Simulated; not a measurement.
## Hf_Al in AlN (F-43m), charge −1

Wanted: the geometry of Hf_Al at charge −1 in AlN (F-43m), and the states that it brings. We take a cell of 54 host atoms with 1 Al taken out and 1 Hf put in.

Calculated with an electronic-structure code; plane-wave PAW DFT, r2SCAN and PBEsol; relaxation and single points of a defect supercell at fixed charge in a uniform background.

### 1. The structure

The cell holds 54 atoms: 26 Al, 27 N and 1 Hf. Its edges and angles: a = 9.270 Å, b = 9.270 Å, c = 9.270 Å, α = 60.0°, β = 60.0°, γ = 60.0°. It derives from AlN (space group F-43m). Nearest the centre at fractional (0.333, 0.667, 0.667): Hf35 at 0.00 Å, N30 at 1.89 Å, N34 at 1.89 Å, N18 at 1.89 Å, N36 at 1.89 Å, Al25 at 3.09 Å, Al17 at 3.09 Å, Al5 at 3.09 Å. The cell carries charge −1.

Structure file:

```xyz
54
Lattice="0.0000 6.5546 6.5546 6.5546 0.0000 6.5546 6.5546 6.5546 0.0000" Properties=species:S:1:pos:R:3 pbc="T T T"
Al    0.0000    0.0000    0.0000
N     1.0924    1.0924    1.0924
Al    2.1849    2.1849    0.0000
N     3.2773    3.2773    1.0924
Al    4.3698    4.3698    0.0000
N     5.4622    5.4622    1.0924
Al    2.1849    0.0000    2.1849
N     3.2773    1.0924    3.2773
Al    4.3698    2.1849    2.1849
N     5.4622    3.2773    3.2773
Al    6.5546    4.3698    2.1849
N     7.6471    5.4622    3.2773
Al    4.3698    0.0000    4.3698
N     5.4622    1.0924    5.4622
Al    6.5546    2.1849    4.3698
N     7.6471    3.2773    5.4622
Al    8.7395    4.3698    4.3698
N     9.8320    5.4622    5.4622
Al    0.0000    2.1849    2.1849
N     1.0924    3.2773    3.2773
Al    2.1849    4.3698    2.1849
N     3.2773    5.4622    3.2773
Al    4.3698    6.5546    2.1849
N     5.4622    7.6471    3.2773
Al    2.1849    2.1849    4.3698
N     3.2773    3.2773    5.4622
Al    4.3698    4.3698    4.3698
N     5.4622    5.4622    5.4622
Al    6.5546    6.5546    4.3698
N     7.6471    7.6471    5.4622
Al    4.3698    2.1849    6.5546
N     5.4622    3.2773    7.6471
Al    6.5546    4.3698    6.5546
N     7.6471    5.4622    7.6471
Hf    8.7395    6.5546    6.5546
N     9.8320    7.6471    7.6471
Al    0.0000    4.3698    4.3698
N     1.0924    5.4622    5.4622
Al    2.1849    6.5546    4.3698
N     3.2773    7.6471    5.4622
Al    4.3698    8.7395    4.3698
N     5.4622    9.8320    5.4622
Al    2.1849    4.3698    6.5546
N     3.2773    5.4622    7.6471
Al    4.3698    6.5546    6.5546
N     5.4622    7.6471    7.6471
Al    6.5546    8.7395    6.5546
N     7.6471    9.8320    7.6471
Al    4.3698    4.3698    8.7395
N     5.4622    5.4622    9.8320
Al    6.5546    6.5546    8.7395
N     7.6471    7.6471    9.8320
Al    8.7395    8.7395    8.7395
N     9.8320    9.8320    9.8320
```

The host's dielectric constants go in as inputs: 4.64 for the electrons alone, 8.52 with the ions, computed on the host (DFPT, PBEsol, on the r2SCAN cell), and a cell off the functional's own equilibrium shifts the ionic part.

The cell's shortest repeat is 9.3 Å.

### 2. Relaxation, r2SCAN

Each atom starts 0.05 Å or so off its site in a random direction: a symmetric start keeps its symmetry, and would miss off-centre moves and Jahn–Teller distortions. Forces are taken at one point at (¼, ¼, ¼). The cell holds 1 electron more than the neutral one, with a uniform background that keeps it neutral on the whole.

Contents of qm1.relax/input.yaml:

```yaml
crystal:
  lattice:
    - [0.0, 6.55463774, 6.55463774]
    - [6.55463774, 0.0, 6.55463774]
    - [6.55463774, 6.55463774, 0.0]
  atoms:
    - { symbol: Al, position: [0.0, 0.0, 0.0] }
    - { symbol: "N", position: [0.08333333, 0.08333333, 0.08333333] }
    - { symbol: Al, position: [0.0, 0.0, 0.33333333] }
    - { symbol: "N", position: [0.08333333, 0.08333333, 0.41666667] }
    - { symbol: Al, position: [0.0, 0.0, 0.66666667] }
    - { symbol: "N", position: [0.08333333, 0.08333333, 0.75] }
    - { symbol: Al, position: [0.0, 0.33333333, 0.0] }
    - { symbol: "N", position: [0.08333333, 0.41666667, 0.08333333] }
    - { symbol: Al, position: [0.0, 0.33333333, 0.33333333] }
    - { symbol: "N", position: [0.08333333, 0.41666667, 0.41666667] }
    - { symbol: Al, position: [0.0, 0.33333333, 0.66666667] }
    - { symbol: "N", position: [0.08333333, 0.41666667, 0.75] }
    - { symbol: Al, position: [0.0, 0.66666667, 0.0] }
    - { symbol: "N", position: [0.08333333, 0.75, 0.08333333] }
    - { symbol: Al, position: [0.0, 0.66666667, 0.33333333] }
    - { symbol: "N", position: [0.08333333, 0.75, 0.41666667] }
    - { symbol: Al, position: [0.0, 0.66666667, 0.66666667] }
    - { symbol: "N", position: [0.08333333, 0.75, 0.75] }
    - { symbol: Al, position: [0.33333333, 0.0, 0.0] }
    - { symbol: "N", position: [0.41666667, 0.08333333, 0.08333333] }
    - { symbol: Al, position: [0.33333333, 0.0, 0.33333333] }
    - { symbol: "N", position: [0.41666667, 0.08333333, 0.41666667] }
    - { symbol: Al, position: [0.33333333, 0.0, 0.66666667] }
    - { symbol: "N", position: [0.41666667, 0.08333333, 0.75] }
    - { symbol: Al, position: [0.33333333, 0.33333333, 0.0] }
    - { symbol: "N", position: [0.41666667, 0.41666667, 0.08333333] }
    - { symbol: Al, position: [0.33333333, 0.33333333, 0.33333333] }
    - { symbol: "N", position: [0.41666667, 0.41666667, 0.41666667] }
    - { symbol: Al, position: [0.33333333, 0.33333333, 0.66666667] }
    - { symbol: "N", position: [0.41666667, 0.41666667, 0.75] }
    - { symbol: Al, position: [0.33333333, 0.66666667, 0.0] }
    - { symbol: "N", position: [0.41666667, 0.75, 0.08333333] }
    - { symbol: Al, position: [0.33333333, 0.66666667, 0.33333333] }
    - { symbol: "N", position: [0.41666667, 0.75, 0.41666667] }
    - { symbol: Hf, position: [0.33333333, 0.66666667, 0.66666667] }
    - { symbol: "N", position: [0.41666667, 0.75, 0.75] }
    - { symbol: Al, position: [0.66666667, 0.0, 0.0] }
    - { symbol: "N", position: [0.75, 0.08333333, 0.08333333] }
    - { symbol: Al, position: [0.66666667, 0.0, 0.33333333] }
    - { symbol: "N", position: [0.75, 0.08333333, 0.41666667] }
    - { symbol: Al, position: [0.66666667, 0.0, 0.66666667] }
    - { symbol: "N", position: [0.75, 0.08333333, 0.75] }
    - { symbol: Al, position: [0.66666667, 0.33333333, 0.0] }
    - { symbol: "N", position: [0.75, 0.41666667, 0.08333333] }
    - { symbol: Al, position: [0.66666667, 0.33333333, 0.33333333] }
    - { symbol: "N", position: [0.75, 0.41666667, 0.41666667] }
    - { symbol: Al, position: [0.66666667, 0.33333333, 0.66666667] }
    - { symbol: "N", position: [0.75, 0.41666667, 0.75] }
    - { symbol: Al, position: [0.66666667, 0.66666667, 0.0] }
    - { symbol: "N", position: [0.75, 0.75, 0.08333333] }
    - { symbol: Al, position: [0.66666667, 0.66666667, 0.33333333] }
    - { symbol: "N", position: [0.75, 0.75, 0.41666667] }
    - { symbol: Al, position: [0.66666667, 0.66666667, 0.66666667] }
    - { symbol: "N", position: [0.75, 0.75, 0.75] }
  host:
    repeats: [3, 3, 3]
    atoms:
      - { symbol: Al, position: [0.0, 0.0, 0.0] }
      - { symbol: "N", position: [0.25, 0.25, 0.25] }
total_charge: -1
basis:
  ecutwfc: 500
  xc_grid: 2
hamiltonian:
  xc: r2scan
kpoints:
  mp_grid: { grid: [1, 1, 1], shift: [0.25, 0.25, 0.25] }
scf:
  occupations: { method: fixed }
  max_iter: 100
output:
  forces: true
  charged_corrections:
    epsilon: 4.64
    static_epsilon: 8.52
    defect_position: [0.333333, 0.666667, 0.666667]
relax:
  f_tol: 0.02
  max_steps: 80
  random_displacement: { amplitude: 0.05, seed: 5149 }
checkpoint:
  write: "../qm1.relax.run"
  compress: false
  write_wavefunctions: true
  write_every: 100000
```

Command:

```console
$ dft run input.yaml --threads 4 --pin off --max-ram 7536MiB --backend cpu --events-out ev --progress --plain --runs-dir out
```

Numbers of over 12 decimals in the logs are rounded to 6 here.

What it wrote:

```text
[... repeated set-up lines and file paths are left out, and long positions are rounded to six places ...]
Engine: dft, aarch64-unknown-linux-gnu
Pseudopotentials: kind: paw
Pseudopotential: Al, paw, valence charge 3, recommended cutoff 500 eV (meta_gga), Al.paw
Pseudopotential: N, paw, valence charge 5, recommended cutoff 500 eV (meta_gga), N.paw
Pseudopotential: Hf, paw, valence charge 26, recommended cutoff 500 eV (meta_gga), Hf.paw
Functional definition: r2SCAN
  parameter k0 = 0.174
  parameter k1 = 0.065
  parameter a1 = 4.9479
  exchange = r2scan_x(k0 = k0, k1 = k1, a1 = a1)
  correlation = r2scan_c
Crystal: 54 atoms, lattice volume = 563.217 Å³
Basis set: ecut = 500 eV, 14331 PW (Γ), exchange–correlation on 144×144×144 points (8 copies of the dense FFT grid, shifted against one another)
Bands: 174, of which v1, the nominal top of the filled ones, is band 120 counted from 1 (119 counted from 0)
Symmetry: 1 space group operations
k-points: 1
Non-local potential: Al, projectors of the file, l = 0: 2, l = 1: 2, l = 2: 1
Non-local potential: N, projectors of the file, l = 0: 2, l = 1: 2, l = 2: 1
Non-local potential: Hf, projectors of the file, l = 0: 3, l = 1: 2, l = 2: 2, l = 3: 3
PAW form: soft (Blöchl's): semilocal exchange-correlation on the pseudo side does not see the compensation charge
PAW frozen core: Al, regenerated for the run's functional (the file was generated under x = pbe(κ = 0.804, μ = 0.219515), c = pbe(β = 0.066725))
PAW frozen core: N, regenerated for the run's functional (the file was generated under x = pbe(κ = 0.804, μ = 0.219515), c = pbe(β = 0.066725))
PAW frozen core: Hf, regenerated for the run's functional (the file was generated under x = pbe(κ = 0.804, μ = 0.219515), c = pbe(β = 0.066725))
PAW one-centre angular grid: Al, 302 points (default); XC on 160 Gauss nodes
PAW one-centre angular grid: N, 302 points (default); XC on 160 Gauss nodes
PAW one-centre angular grid: Hf, 974 points (default); XC on 160 Gauss nodes
Initial density: superposition of atomic densities (neutral atoms scaled as one to the charged cell's electrons: chi_scale 0, normalization atom), corrected by the library's trained network
Initial wavefunctions: pseudopotential atomic-orbital guess
Functional: x = r2scan, c = r2scan; τ floored in thin density (d = 2e-4 eV/Å³)
SCF iter   1: F=—  HF=-40238.503676 eV  |F-HF|=—  |Δ(HF+E_count)|=         —  Δρ=9.25e-3  dr2=9.75e-1  dr2_τ=4.30e0  ethr=1.77e-3  ⟨swp⟩=5.0  Hψ=601  notcnv=0  defer=51
preconditioner: auto → Resta (q_TF=auto, 2.367 Å⁻¹)  ε∞=3.8  [insulator: Δε(μ)=0.094 eV  Ē_g=14.196 eV  n_scr=136 (ndim 8)  ℏωp=23.8 eV  f_vac=0.000  ε∞_Penn≈3.8]
SCF iter   2: F=—  HF=-40240.527120 eV  |F-HF|=—  |Δ(HF+E_count)|=    2.02e0  Δρ=5.61e-3  dr2=1.78e-1  dr2_τ=9.25e-3  ethr=4.06e-4  ⟨swp⟩=3.0  Hψ=306  notcnv=0  defer=52
SCF iter   3: F=—  HF=-40240.523838 eV  |F-HF|=—  |Δ(HF+E_count)|=   3.28e-3  Δρ=2.33e-3  dr2=3.05e-2  dr2_τ=2.73e-3  ethr=7.43e-5  ⟨swp⟩=2.0  Hψ=251  notcnv=0  defer=52
SCF iter   4: F=—  HF=-40240.526518 eV  |F-HF|=—  |Δ(HF+E_count)|=   2.68e-3  Δρ=9.34e-4  dr2=6.49e-3  dr2_τ=4.04e-4  ethr=1.27e-5  ⟨swp⟩=3.0  Hψ=252  notcnv=0  defer=52
SCF iter   5: F=—  HF=-40240.526662 eV  |F-HF|=—  |Δ(HF+E_count)|=   1.45e-4  Δρ=3.59e-4  dr2=1.00e-3  dr2_τ=1.60e-4  ethr=2.71e-6  ⟨swp⟩=2.0  Hψ=296  notcnv=0  defer=52
SCF iter   6: F=—  HF=-40240.526591 eV  |F-HF|=—  |Δ(HF+E_count)|=   7.09e-5  Δρ=1.99e-4  dr2=3.18e-4  dr2_τ=1.47e-5  ethr=4.17e-7  ⟨swp⟩=2.0  Hψ=251  notcnv=0  defer=52
SCF iter   7: F=—  HF=-40240.526727 eV  |F-HF|=—  |Δ(HF+E_count)|=   1.35e-4  Δρ=8.50e-5  dr2=5.59e-5  dr2_τ=3.05e-6  ethr=1.32e-7  ⟨swp⟩=2.0  Hψ=249  notcnv=0  defer=52
SCF iter   8: F=—  HF=-40240.526746 eV  |F-HF|=—  |Δ(HF+E_count)|=   1.94e-5  Δρ=5.64e-5  dr2=3.37e-5  dr2_τ=5.48e-7  ethr=2.33e-8  ⟨swp⟩=2.0  Hψ=249  notcnv=0  defer=52
SCF iter   9: F=-40240.526750 eV  HF=-40240.526751 eV  |F-HF|=9.43e-7  |Δ(HF+E_count)|=   5.37e-6  Δρ=1.65e-5  dr2=1.87e-6  dr2_τ=2.89e-7  ethr=4.17e-9  ⟨swp⟩=2.0  Hψ=509  notcnv=0
SCF 1 converged in 9 iterations: F = -40240.526750 eV  dr2 = 1.87e-6
  greatest PAW one-centre occupation: 0.998 electrons in one spin orbital (limit 2), on the Hf atom at site 34 (counted from 0), in its partial waves of l = 3
relax step   1: F+E_penalty+E_count = -40240.52675037 eV  Δ(F+E_penalty+E_count) = +0.000e0 eV  max|allowed force component| = 4.086e0 eV/Å  Δτ_max = 0.0000 Å  (9 SCF iters, dr2 threshold 1.00e-5 eV, accepted)
[... the SCF cycles and remarks between the steps are left out from here to the last step ...]
relax step   2: F+E_penalty+E_count = -40242.83867086 eV  Δ(F+E_penalty+E_count) = -2.312e0 eV  max|allowed force component| = 1.519e0 eV/Å  Δτ_max = 0.1630 Å  (7 SCF iters, dr2 threshold 1.00e-4 eV, accepted)
relax step   3: F+E_penalty+E_count = -40243.55711481 eV  Δ(F+E_penalty+E_count) = -7.184e-1 eV  max|allowed force component| = 1.450e0 eV/Å  Δτ_max = 0.2000 Å  (7 SCF iters, dr2 threshold 1.00e-4 eV, accepted)
relax step   4: F+E_penalty+E_count = -40243.83743346 eV  Δ(F+E_penalty+E_count) = -2.803e-1 eV  max|allowed force component| = 4.635e-1 eV/Å  Δτ_max = 0.0699 Å  (6 SCF iters, dr2 threshold 1.00e-4 eV, accepted)
relax step   5: F+E_penalty+E_count = -40243.82435560 eV  Δ(F+E_penalty+E_count) = +1.308e-2 eV  max|allowed force component| = 9.238e-1 eV/Å  Δτ_max = 0.0853 Å  (6 SCF iters, dr2 threshold 2.19e-5 eV, rejected (line search))
relax step   6: F+E_penalty+E_count = -40243.89597458 eV  Δ(F+E_penalty+E_count) = -5.854e-2 eV  max|allowed force component| = 4.784e-1 eV/Å  Δτ_max = 0.0323 Å  (9 SCF iters, accepted)
relax step   7: F+E_penalty+E_count = -40243.89593726 eV  Δ(F+E_penalty+E_count) = +3.732e-5 eV  max|allowed force component| = 4.426e-1 eV/Å  Δτ_max = 0.0439 Å  (6 SCF iters, dr2 threshold 2.34e-5 eV, rejected (line search))
relax step   8: F+E_penalty+E_count = -40243.91989964 eV  Δ(F+E_penalty+E_count) = -2.393e-2 eV  max|allowed force component| = 9.268e-2 eV/Å  Δτ_max = 0.0215 Å  (8 SCF iters, accepted)
relax step   9: F+E_penalty+E_count = -40243.95301856 eV  Δ(F+E_penalty+E_count) = -3.312e-2 eV  max|allowed force component| = 6.642e-1 eV/Å  Δτ_max = 0.0500 Å  (8 SCF iters, dr2 threshold 5.37e-7 eV, accepted)
relax step  10: F+E_penalty+E_count = -40243.89332167 eV  Δ(F+E_penalty+E_count) = +5.970e-2 eV  max|allowed force component| = 1.164e0 eV/Å  Δτ_max = 0.0733 Å  (6 SCF iters, dr2 threshold 2.76e-5 eV, rejected (line search))
relax step  11: F+E_penalty+E_count = -40244.00280602 eV  Δ(F+E_penalty+E_count) = -4.979e-2 eV  max|allowed force component| = 4.886e-1 eV/Å  Δτ_max = 0.0356 Å  (8 SCF iters, accepted)
relax step  12: F+E_penalty+E_count = -40244.03392026 eV  Δ(F+E_penalty+E_count) = -3.111e-2 eV  max|allowed force component| = 3.289e-1 eV/Å  Δτ_max = 0.0365 Å  (5 SCF iters, dr2 threshold 1.00e-4 eV, accepted)
relax step  13: F+E_penalty+E_count = -40244.06083413 eV  Δ(F+E_penalty+E_count) = -2.691e-2 eV  max|allowed force component| = 1.193e-1 eV/Å  Δτ_max = 0.0563 Å  (5 SCF iters, dr2 threshold 4.90e-5 eV, accepted)
relax step  14: F+E_penalty+E_count = -40243.77252937 eV  Δ(F+E_penalty+E_count) = +2.883e-1 eV  max|allowed force component| = 1.112e0 eV/Å  Δτ_max = 0.0844 Å  (7 SCF iters, dr2 threshold 1.87e-6 eV, rejected (line search))
relax step  15: F+E_penalty+E_count = -40244.06981830 eV  Δ(F+E_penalty+E_count) = -8.984e-3 eV  max|allowed force component| = 5.247e-2 eV/Å  Δτ_max = 0.0411 Å  (8 SCF iters, accepted)
relax step  16: F+E_penalty+E_count = -40244.06918482 eV  Δ(F+E_penalty+E_count) = +6.335e-4 eV  max|allowed force component| = 8.479e-2 eV/Å  Δτ_max = 0.0100 Å  (7 SCF iters, rejected (line search))
SCF iter   1: F=—  HF=-40244.071164 eV  |F-HF|=—  |Δ(HF+E_count)|=         —  Δρ=5.75e-4  dr2=1.89e-3  dr2_τ=6.72e-3  ethr=8.53e-6  ⟨swp⟩=5.0  Hψ=348  notcnv=0  defer=52
SCF iter   2: F=—  HF=-40244.071214 eV  |F-HF|=—  |Δ(HF+E_count)|=   4.96e-5  Δρ=2.83e-4  dr2=4.35e-4  dr2_τ=1.76e-5  ethr=7.86e-7  ⟨swp⟩=2.0  Hψ=303  notcnv=0  defer=52
SCF iter   3: F=—  HF=-40244.071107 eV  |F-HF|=—  |Δ(HF+E_count)|=   1.07e-4  Δρ=7.04e-5  dr2=2.14e-5  dr2_τ=4.39e-6  ethr=1.81e-7  ⟨swp⟩=2.0  Hψ=249  notcnv=0  defer=50
SCF iter   4: F=—  HF=-40244.070857 eV  |F-HF|=—  |Δ(HF+E_count)|=   2.50e-4  Δρ=2.43e-5  dr2=2.61e-6  dr2_τ=4.65e-7  ethr=8.92e-9  ⟨swp⟩=2.0  Hψ=237  notcnv=0  defer=46
SCF iter   5: F=—  HF=-40244.070857 eV  |F-HF|=—  |Δ(HF+E_count)|=   4.47e-7  Δρ=6.60e-6  dr2=2.08e-7  dr2_τ=3.22e-8  ethr=1.09e-9  ⟨swp⟩=2.0  Hψ=242  notcnv=0  defer=46
SCF iter   6: F=-40244.070857 eV  HF=-40244.070857 eV  |F-HF|=6.08e-9  |Δ(HF+E_count)|=   7.19e-8  Δρ=1.63e-6  dr2=1.13e-8  dr2_τ=1.55e-9  ethr=4.17e-11  ⟨swp⟩=4.0  Hψ=463  notcnv=0
SCF 17 converged in 6 iterations: F = -40244.070857 eV  dr2 = 1.13e-8
relax step  17: F+E_penalty+E_count = -40244.07085722 eV  Δ(F+E_penalty+E_count) = -1.039e-3 eV  max|allowed force component| = 1.785e-2 eV/Å  Δτ_max = 0.0049 Å  (6 SCF iters, accepted)
NSCF: frozen V_eff on 1 k-points
the band table was solved once a step of the walk had ended and its energy, with any forces and stress, was formed, with the checks that follow a solve (986 applications of the Hamiltonian). They found nothing against the state; [...]
iter 1 solved again at ethr=4.76e-12 eV; its pass at ethr=3.10e-3 eV (dr2=1.14e-8 eV) is discarded
SCF iter   1: F=—  HF=-40244.070857 eV  |F-HF|=—  |Δ(HF+E_count)|=         —  Δρ=1.63e-6  dr2=1.13e-8  dr2_τ=1.55e-9  ethr=4.76e-12  ⟨swp⟩=1.0  Hψ=487  notcnv=0
SCF iter   2: F=-40244.070857 eV  HF=-40244.070857 eV  |F-HF|=9.53e-10  |Δ(HF+E_count)|=  3.64e-10  Δρ=8.17e-7  dr2=2.61e-9  dr2_τ=4.21e-10  ethr=4.71e-12  ⟨swp⟩=3.0  Hψ=418  notcnv=0
SCF 18 converged in 2 iterations: F = -40244.070857 eV  dr2 = 2.61e-9
NSCF: frozen V_eff on 1 k-points
the band table was solved once a step of the walk had ended and its energy, with any forces and stress, was formed, with the checks that follow a solve (674 applications of the Hamiltonian). They found nothing against the state; [...]
SCF converged after 2 iterations
Free energy (F): -40244.070857 eV
Harris-Foulkes:  -40244.070857 eV  (|F-HF|=9.53e-10)
Internal energy: -40244.070857 eV  (E = F + TS)
E sigma→0 (E₀):  -40244.070857 eV
Fermi energy:    11.075783 eV
--- Per-component energies (eV) ---
  E_band       = 199.200600
  E_kinetic    = 4776.555510
  E_local      = -14916.735656  (includes V_loc(G=0)·N_el)
  E_nonlocal   = 214.489616
  E_hartree    = 6329.458450
  E_xc         = -2930.683571
  E_vxc        = -3500.183151  (∫ρ·V_xc dr)
  E_paw        = -22751.905911  (= ΣΔE_a)
  E_vpaw       = 779.521525  (= ΣTr[D̂ρ^β])
  E_aug_tail   = 0.000464  (compensation charges beyond the density's cutoff)
  E_vtau       = 186.633570  (kinetic-family band-sum trace: ∫τ·v_τ [+ j·A + Jᵃ·Aᵃ] dr)
  E_ewald      = -10963.210229
  E_core_change = -2.039531  (= ΣΔE_core)
  E_smearing   = -0.000000  (= −TS)
  E_closure    = -0.000000  (closes the sum)
  E_deformation_potential = -17.838232  (in the stress; not in F)
  Σ components = -40244.070857   (vs F -40244.070857, Δ=0.00e0)
--- Forces (eV/Å), atoms counted from 1 ---
  atom   1  Al    -0.00822672    -0.00764010     0.00551436
  atom   2  N     -0.00412046     0.00312781     0.00126324
  [... 14 atoms left out ...]
  atom  17  Al    -0.00125805     0.00533389    -0.00353006
  atom  18  N     -0.01067523     0.00959425     0.00125996
  [... 10 atoms left out ...]
  atom  29  Al     0.01220797    -0.00004249    -0.00039740
  atom  30  N      0.01059732    -0.00746424     0.00142571
  [... 2 atoms left out ...]
  atom  33  Al    -0.00393951    -0.00688330     0.00431433
  atom  34  N     -0.00260096    -0.00569747     0.00092143
  atom  35  Hf     0.00833798     0.00357138     0.01384868
  atom  36  N     -0.00991248     0.00137658    -0.01744345
  [... 14 atoms left out ...]
  atom  51  Al    -0.00477202    -0.00608696     0.00454303
  [... 1 atom left out ...]
  atom  53  Al    -0.00241050     0.00226346    -0.01054970
  [... 1 atom left out ...]
  max |Σ_I F_I| component: 6.51e-2 eV/Å
--- Charged-cell corrections in eV (Makov–Payne, q = -1.000 e, ε = 8.520) ---
  F (periodic)     = -40244.070857  (uncorrected; the corrections below are reported, never added to it)
  E_corr1          = +0.295549  (monopole, q²α_M/2εL)
  F Makov-Payne    = -40243.775308  (F + E_corr1; no measured alignment; for a localised charge, not one spread in a band: unchecked)
  no potential alignment in this run, which stands beside a crystal: run the host's input off dft write-host-input, and read the two finished runs by dft place-levels (neither reads a slab, a wire or a sheet, whose cell leaves a vacuum)
--- Band table (eV) ---
  k-point 0: bands = ["-53.5225", "-21.9342", "-21.9332", "-21.5645", [... 166 left out ...] "18.7217", "18.7930", "18.8901", "19.0496"]
--- Relaxed structure (17 steps of the walk, 12 accepted, 0 SCFs on fresh bases) ---
  F+E_penalty+E_count = -40244.07085722 eV   max|allowed force component| = 1.785e-2 eV/Å
  atoms:
    - { symbol: Al, position: [-0.002019, 0.000105, 0.003010] }
    - { symbol: N, position: [0.083921, 0.083765, 0.082265] }
    [... 14 atoms left out ...]
    - { symbol: Al, position: [-0.004772, 0.668518, 0.664448] }
    - { symbol: N, position: [0.061239, 0.764012, 0.746846] }
    [... 10 atoms left out ...]
    - { symbol: Al, position: [0.334506, 0.329274, 0.664330] }
    - { symbol: N, position: [0.429972, 0.395372, 0.746647] }
    [... 2 atoms left out ...]
    - { symbol: Al, position: [0.334072, 0.667896, 0.324519] }
    - { symbol: N, position: [0.422450, 0.756112, 0.395628] }
    - { symbol: Hf, position: [0.327826, 0.662057, 0.682725] }
    - { symbol: N, position: [0.428187, 0.762429, 0.747009] }
    [... 14 atoms left out ...]
    - { symbol: Al, position: [0.670893, 0.668363, 0.324353] }
    [... 1 atom left out ...]
    - { symbol: Al, position: [0.671548, 0.667836, 0.664801] }
    [... 1 atom left out ...]
```

Wall time 2.6 min (4 threads of Arm Neoverse V1, shared host); peak memory 1.3 GiB; 10 min of CPU time.

(Continued in part 2 of 3.)

[Logs are printed without paths, hosts, clocks, repeated set-up lines and the standing remarks that a program may print on its own settings, such as how far it seeks lower states.]

[Hosts, paths, dates, database ids (printed as entryN), source tags and the programs' standing remarks are cut or masked in the printed files.]

[A defect's name tells the site on which it was built; relaxed atoms can leave that site.]

[For some hosts the program warned that the k-mesh of the response run may be too coarse for force constants and the static dielectric constant; such warnings are not shown here.]
